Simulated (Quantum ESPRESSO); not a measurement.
**PtSe2: valence-band photoemission**

Aim: the valence spectrum of PtSe2 from He I to hard X-rays, and which orbitals make each feature.

From the literature, measured:
- Band energy, bulk type-II Dirac point on Gamma-A at kz = 0.37 c*, against Fermi level: -1.48 eV (ARPES; single crystal cleaved in situ; 20 K). “Experimental evidence of type-II Dirac fermions in PtSe2”, 2017, arxiv:1703.04242.

Main program and level: Quantum ESPRESSO 7.5; DFT, PBE, plane waves, ultrasoft GBRV pseudopotentials, scalar-relativistic, in the first sound run; inputs show where later runs differ.

The database entry behind the starting cell has ideal inner coordinates that were not refined, so it need not match the best structure at ambient conditions.

## 1. The structure

It takes space group P-3m1 (No. 164, trigonal). The conventional cell has a = 3.724 Å, b = 3.724 Å, c = 5.062 Å, α = 90.00°, β = 90.00°, γ = 120.00°. Nearest to Pt lie 6 Se at 2.49 Å. Nearest to Se lie 3 Pt at 2.49 Å. Farther neighbours and most contacts between anions are not listed.

## 2. The base run: self-consistent run

First the self-consistent run; potential, DOS and bands follow from it in later steps.

Input file scf.in:

```
&control
  calculation = 'scf'
  prefix = 'pes'
  outdir = './tmp'
  pseudo_dir = './pp'
  tprnfor = .true.
  tstress = .true.
/
&system
  ibrav = 0
  nat = 3
  ntyp = 2
  ecutwfc = 40.0
  ecutrho = 200.0
  occupations = 'smearing'
  nbnd = 24
  smearing = 'fd'
  degauss = 0.00147
/
&electrons
  conv_thr = 1.8e-08
  mixing_beta = 0.5
  electron_maxstep = 120
/
ATOMIC_SPECIES
Pt 195.0840 pt_pbe_v1.4.uspp.F.UPF
Se 78.9710 se_pbe_v1.uspp.F.UPF
CELL_PARAMETERS angstrom
 3.724000000 0.000000000 0.000000000
 -1.862000000 3.225078604 0.000000000
 0.000000000 0.000000000 5.062000000
ATOMIC_POSITIONS crystal
Pt 0.000000000 0.000000000 0.000000000
Se 0.666666667 0.333333333 0.750000000
Se 0.333333333 0.666666667 0.250000000
K_POINTS automatic
12 12 6 0 0 0
```

Started as:

```bash
$ OMP_NUM_THREADS=1 mpirun -n 4 pw.x -nk 4 -in scf.in > scf.out
```

Output:

```text
Program PWSCF v.7.5 starts

     This program is part of the open-source Quantum ESPRESSO suite
     for quantum simulation of materials; please cite
         "P. Giannozzi et al., J. Phys.:Condens. Matter 21 395502 (2009);
         "P. Giannozzi et al., J. Phys.:Condens. Matter 29 465901 (2017);
         "P. Giannozzi et al., J. Chem. Phys. 152 154105 (2020);
          URL
     in publications or presentations arising from this work. More details at

     Parallel version (MPI & OpenMP), running on       4 processor cores
     Number of MPI processes:                 4
     Threads/MPI process:                     1

     MPI processes distributed on     1 nodes
     36367 MiB available memory on the printing compute node when the environment starts

     Current dimensions of program PWSCF are:
     Max number of different atomic species (ntypx) = 10
     Max number of k-points (npk) =  40000
     Max angular momentum in pseudopotentials (lmaxx) =  4
     Message from routine setup:
     using ibrav=0 with symmetry is DISCOURAGED, use correct ibrav instead

     K-points division:     npool     =       4
     Subspace diagonalization in iterative solution of the eigenvalue problem:
     a serial algorithm will be used

     G-vector sticks info
     --------------------
     sticks:   dense  smooth     PW     G-vecs:    dense   smooth      PW
     Sum         673     547    163                19543    14013    2391

     Using Slab Decomposition

     bravais-lattice index     =            0
     lattice parameter (alat)  =       7.0373  a.u.
     unit-cell volume          =     410.2690 (a.u.)^3
     number of atoms/cell      =            3
     number of atomic types    =            2
     number of electrons       =        28.00
     number of Kohn-Sham states=           24
     kinetic-energy cutoff     =      40.0000  Ry
     charge density cutoff     =     200.0000  Ry
     scf convergence threshold =      1.8E-08
     mixing beta               =       0.5000
     number of iterations used =            8  plain     mixing
     Exchange-correlation= SLA  PW   PBE  PBE
                           (   1   4   3   4   0   0   0)

     celldm(1)=   7.037340  celldm(2)=   0.000000  celldm(3)=   0.000000
     celldm(4)=   0.000000  celldm(5)=   0.000000  celldm(6)=   0.000000

     crystal axes: (cart. coord. in units of alat)
               a(1) = (   1.000000   0.000000   0.000000 )
               a(2) = (  -0.500000   0.866025   0.000000 )
               a(3) = (   0.000000   0.000000   1.359291 )

     reciprocal axes: (cart. coord. in units 2 pi/alat)
               b(1) = (  1.000000  0.577350 -0.000000 )
               b(2) = (  0.000000  1.154701  0.000000 )
               b(3) = (  0.000000 -0.000000  0.735678 )

     PseudoPot. # 1 for Pt read from file:
     ./pp/pt_pbe_v1.4.uspp.F.UPF
     Pseudo is Ultrasoft + core correction, Zval = 16.0
     Generated by new atomic code, or converted to UPF format
     Using radial grid of  985 points,  6 beta functions with:
                l(1) =   0
                l(2) =   0
                l(3) =   1
                l(4) =   1
                l(5) =   2
                l(6) =   2
     Q(r) pseudized with  8 coefficients,  rinner =    1.300   1.300   1.300
                                                       1.300   1.300

     PseudoPot. # 2 for Se read from file:
     ./pp/se_pbe_v1.uspp.F.UPF
     Pseudo is Ultrasoft + core correction, Zval =  6.0
     Generated by new atomic code, or converted to UPF format
     Using radial grid of  877 points,  6 beta functions with:
                l(1) =   0
                l(2) =   0
                l(3) =   1
                l(4) =   1
                l(5) =   2
                l(6) =   2
     Q(r) pseudized with  8 coefficients,  rinner =    1.300   1.300   1.300
                                                       1.300   1.300

     atomic species   valence    mass     pseudopotential
     Pt               16.00   195.08400     Pt( 1.00)
     Se                6.00    78.97100     Se( 1.00)

     12 Sym. Ops., with inversion, found

   Cartesian axes

     site n.     atom                  positions (alat units)
         1        Pt     tau(   1) = (   0.0000000   0.0000000   0.0000000  )
         2        Se     tau(   2) = (   0.5000000   0.2886751   1.0194683  )
         3        Se     tau(   3) = (  -0.0000000   0.5773503   0.3398228  )

     number of k points=   100  Fermi-Dirac smearing, width (Ry)=  0.0015

     Number of k-points >= 100: set verbosity='high' to print them.

     Dense  grid:    19543 G-vectors     FFT dimensions: (  32,  32,  45)

     Smooth grid:    14013 G-vectors     FFT dimensions: (  30,  30,  40)

     Estimated max dynamical RAM per process >      47.35 MB

     Estimated total dynamical RAM >     175.07 MB

     Initial potential from superposition of free atoms

     starting charge      27.4998, renormalised to      28.0000

     negative rho (up, down):  1.822E-01 0.000E+00
     Starting wfcs are   20 randomized atomic wfcs +    4 random wfcs

     total cpu time spent up to now is        0.8 secs

     per-process dynamical memory:    36.6 Mb

     Self-consistent Calculation

     iteration #  1     ecut=    40.00 Ry     beta= 0.50
     Davidson diagonalization with overlap
     ethr =  1.00E-02,  avg # of iterations =  5.6

     negative rho (up, down):  1.694E-01 0.000E+00

     total cpu time spent up to now is        2.7 secs

     total energy              =    -296.98337856 Ry
     estimated scf accuracy    <       2.06733148 Ry

     iteration #  2     ecut=    40.00 Ry     beta= 0.50
     Davidson diagonalization with overlap
     ethr =  7.38E-03,  avg # of iterations =  2.0

     negative rho (up, down):  1.736E-01 0.000E+00

     total cpu time spent up to now is        4.0 secs

     total energy              =    -297.61131558 Ry
     estimated scf accuracy    <       2.79126268 Ry

     iteration #  3     ecut=    40.00 Ry     beta= 0.50
     Davidson diagonalization with overlap
     ethr =  7.38E-03,  avg # of iterations =  1.1

     negative rho (up, down):  1.728E-01 0.000E+00

     total cpu time spent up to now is        5.1 secs

     total energy              =    -297.97276103 Ry
     estimated scf accuracy    <       0.02774317 Ry

     iteration #  4     ecut=    40.00 Ry     beta= 0.50
     Davidson diagonalization with overlap
     ethr =  9.91E-05,  avg # of iterations =  3.8

     negative rho (up, down):  1.722E-01 0.000E+00

     total cpu time spent up to now is        6.8 secs

     total energy              =    -297.97854740 Ry
     estimated scf accuracy    <       0.00258936 Ry

     iteration #  5     ecut=    40.00 Ry     beta= 0.50
     Davidson diagonalization with overlap
     ethr =  9.25E-06,  avg # of iterations =  4.3

     negative rho (up, down):  1.723E-01 0.000E+00

     total cpu time spent up to now is        8.3 secs

     total energy              =    -297.97868230 Ry
     estimated scf accuracy    <       0.00010814 Ry

     iteration #  6     ecut=    40.00 Ry     beta= 0.50
     Davidson diagonalization with overlap
     ethr =  3.86E-07,  avg # of iterations =  5.0

     negative rho (up, down):  1.723E-01 0.000E+00

     total cpu time spent up to now is       10.3 secs

     total energy              =    -297.97875772 Ry
     estimated scf accuracy    <       0.00002424 Ry

     iteration #  7     ecut=    40.00 Ry     beta= 0.50
     Davidson diagonalization with overlap
     ethr =  8.66E-08,  avg # of iterations =  2.0

     negative rho (up, down):  1.724E-01 0.000E+00

     total cpu time spent up to now is       11.5 secs

     total energy              =    -297.97876325 Ry
     estimated scf accuracy    <       0.00000237 Ry

     iteration #  8     ecut=    40.00 Ry     beta= 0.50
     Davidson diagonalization with overlap
     ethr =  8.48E-09,  avg # of iterations =  3.8

     negative rho (up, down):  1.724E-01 0.000E+00

     total cpu time spent up to now is       13.1 secs

     total energy              =    -297.97876426 Ry
     estimated scf accuracy    <       0.00000020 Ry

     iteration #  9     ecut=    40.00 Ry     beta= 0.50
     Davidson diagonalization with overlap
     ethr =  7.24E-10,  avg # of iterations =  3.4

     negative rho (up, down):  1.724E-01 0.000E+00

     total cpu time spent up to now is       14.7 secs

     total energy              =    -297.97876433 Ry
     estimated scf accuracy    <       0.00000002 Ry

     iteration # 10     ecut=    40.00 Ry     beta= 0.50
     Davidson diagonalization with overlap
     ethr =  6.98E-11,  avg # of iterations =  2.9

     negative rho (up, down):  1.724E-01 0.000E+00

     total cpu time spent up to now is       16.2 secs

     End of self-consistent calculation

     Number of k-points >= 100: set verbosity='high' to print the bands.

     the Fermi energy is    11.2990 ev

!    total energy              =    -297.97876433 Ry
     estimated scf accuracy    <          4.3E-10 Ry
     smearing contrib. (-TS)   =      -0.00008553 Ry
     internal energy E=F+TS    =    -297.97867880 Ry

     The total energy is F=E-TS. E is the sum of the following terms:
     one-electron contribution =     -90.31245013 Ry
     hartree contribution      =      60.57023758 Ry
     xc contribution           =    -116.37255124 Ry
     ewald contribution        =    -151.86391503 Ry

     convergence has been achieved in  10 iterations

     negative rho (up, down):  1.724E-01 0.000E+00

     Forces acting on atoms (cartesian axes, Ry/au):

     atom    1 type  1   force =     0.00000000    0.00000000    0.00000000
     atom    2 type  2   force =    -0.00000000   -0.00000000   -0.02165859
     atom    3 type  2   force =    -0.00000000   -0.00000000    0.02165859

     Total force =     0.030630     Total SCF correction =     0.000025

     Computing stress (Cartesian axis) and pressure

     negative rho (up, down):  1.724E-01 0.000E+00
          total   stress  (Ry/bohr**3)                   (kbar)     P=       68.75
   0.00051150  -0.00000000   0.00000000           75.24       -0.00        0.00
   0.00000000   0.00051150  -0.00000000            0.00       75.24       -0.00
   0.00000000  -0.00000000   0.00037909            0.00       -0.00       55.77

     XML data file, charge density, pseudopotentials, collected wavefunctions

     Called by init_run:

     Called by electrons:

     Called by c_bands:

     Called by *egterg:

     Called by h_psi:
                                        0.00s GPU  (    1137 calls)

     General routines

     Parallel routines

=------------------------------------------------------------------------------=
   JOB DONE.
=------------------------------------------------------------------------------=
```

Run time: 18 s. Hardware: 4 MPI ranks of Arm Neoverse V2, shared host.

This step gave:

```
free energy  : -4054.2076 eV
Fermi energy : 11.30 eV
pressure     : 6.875 GPa
```

The run ends at a pressure of 6.88 GPa, with forces up to 0.56 eV/Å.

[end of part 1 of 16]

[Logs are printed without paths, hosts, clocks, repeated set-up lines and the standing remarks that a program may print on its own settings, such as how far it seeks lower states.]

[Hosts, paths, dates, database ids (printed as entryN), source tags and the programs' standing remarks are cut or masked in the printed files.]

[Maps of the electrostatic potential energy from the unnamed code leave out the sawtooth potential of an applied field or a dipole correction, so their vacuum need not be flat; work functions include it.]

[Peak lists hold at most the 14 tallest peaks of each spectrum; further lines can be left out.]
